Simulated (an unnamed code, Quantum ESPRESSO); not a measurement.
Entries from a set of simulations; values are calculated unless marked as measured.

**TiCo (Pm-3m): electron–phonon coupling with Quantum ESPRESSO**

The structure is cubic, space group Pm-3m (No. 221). Conventional cell: a = 2.985 Å, b = 2.985 Å, c = 2.985 Å, α = 90.00°, β = 90.00°, γ = 90.00°. Ti has 8 Co at 2.59 Å nearest. Nearest to Co lie 8 Ti at 2.59 Å. Farther neighbours are not listed.

```
Ti Co
1.0
     2.98533    0.00000    0.00000
     0.00000    2.98533    0.00000
     0.00000    0.00000    2.98533
Ti Co
1 1
Direct
  0.00000 0.00000 0.00000
  0.50000 0.50000 0.50000
```

```yaml
method: DFT PBE, scalar-relativistic, plane waves, PAW (and 1 further level or step)
program: the unnamed code and Quantum ESPRESSO 7.5
settings_of_one_run: cutoff 420 eV, 6×6×6 k-mesh, Fermi-Dirac occupations, smearing width 0.1 eV, collinear spin, 8×8×8 scattering mesh, electron occupations off, 2×2×2 q-mesh, starting moments 0 1.09 μB
notes: The run is spin-polarised, with a total moment of 0.56 μB a cell (absolute 0.84). The resistivity is not converged: the component that moves most changes by 101 % between the two finest meshes at 300 K. In the run quoted no mode is imaginary at the wavevectors of the 2×2×2 mesh; wavevectors off that mesh are interpolated. Only scattering by harmonic phonons counts; impurities, grain boundaries, magnons and spin disorder and thermal expansion are left out. The magnetic order is the one started from and need not be the ground state.
run: PBE, q 2×2×2, k 6×6×6, scattering 8×8×8 (Fermi–Dirac smearing of 0.1 eV)
coupling_constant_lambda: spin up: 0.704; spin down: 0.588
log_mean_phonon_energy_omega_log: spin up: 19.5 meV; spin down: 20.5 meV
states_at_the_fermi_level: spin up: 1.36 states/eV/spin/cell; spin down: 0.933 states/eV/spin/cell
resistivity_at_300_k: 29.5 μΩ cm
drude_plasma_energy: spin up: 4.39 eV; spin down: 2.58 eV
resistivity_times_mean_free_path: 7.44 × 10⁻¹⁶ Ω m²
hall_coefficient_at_300_k: 16 × 10⁻¹¹ m³/C
change_between_its_two_finest_scattering_meshes: λ 50 %, resistivity at 300 K 101 %
time_of_that_run: 34 s
coupling_lambda_by_gaussian_sums_at_0p2_ev_quantum_espresso_gbrv_cutoff_707_ev_q_2x2x2_k_8x8x8: 0.620
coupling_lambda_by_gaussian_sums_at_0p2_ev_quantum_espresso_gbrv_cutoff_707_ev_q_2x2x2_k_10x10x10: 0.800
```

On the last rung that gave a resistivity at the base settings (q 2×2×2, k 6×6×6, scattering 8×8×8), TiCo (Pm-3m) has λ = 0.66 and a phonon-limited resistivity of 29.5 μΩ cm at 300 K. Under gradient-corrected functionals ph.x can misplace modes where the density is low; no frozen-phonon run checks these frequencies.

Wall times in the study that this comes from, which may hold more runs than are used here (PBE, spin-polarised, TiCo, 2 atoms), on shared hosts:

| program | run | k-mesh | cutoff | q-mesh | dense mesh | hardware | wall time |
| --- | --- | --- | --- | --- | --- | --- | --- |
| unnamed code | SCF | 6×6×6 | 420 eV | – | – | 4 threads of Arm Neoverse V2 | 1.5 s |
| unnamed code | cell relaxation | 10×10×10 | 420 eV | – | – | 4 threads of Arm Neoverse V2 | 3.5 s |
| unnamed code | DFPT phonons and electron-phonon coupling | 6×6×6 | 420 eV | 2×2×2 | 8×8×8 | 4 threads of Arm Neoverse V2 | 34 s |

Each time is that of one step. Some steps read the files of earlier runs, which need not all be listed here.

[Logs are printed without paths, hosts, clocks, repeated set-up lines and the standing remarks that a program may print on its own settings, such as how far it seeks lower states.]

[Hosts, paths, dates, database ids (printed as entryN), source tags and the programs' standing remarks are cut or masked in the printed files.]
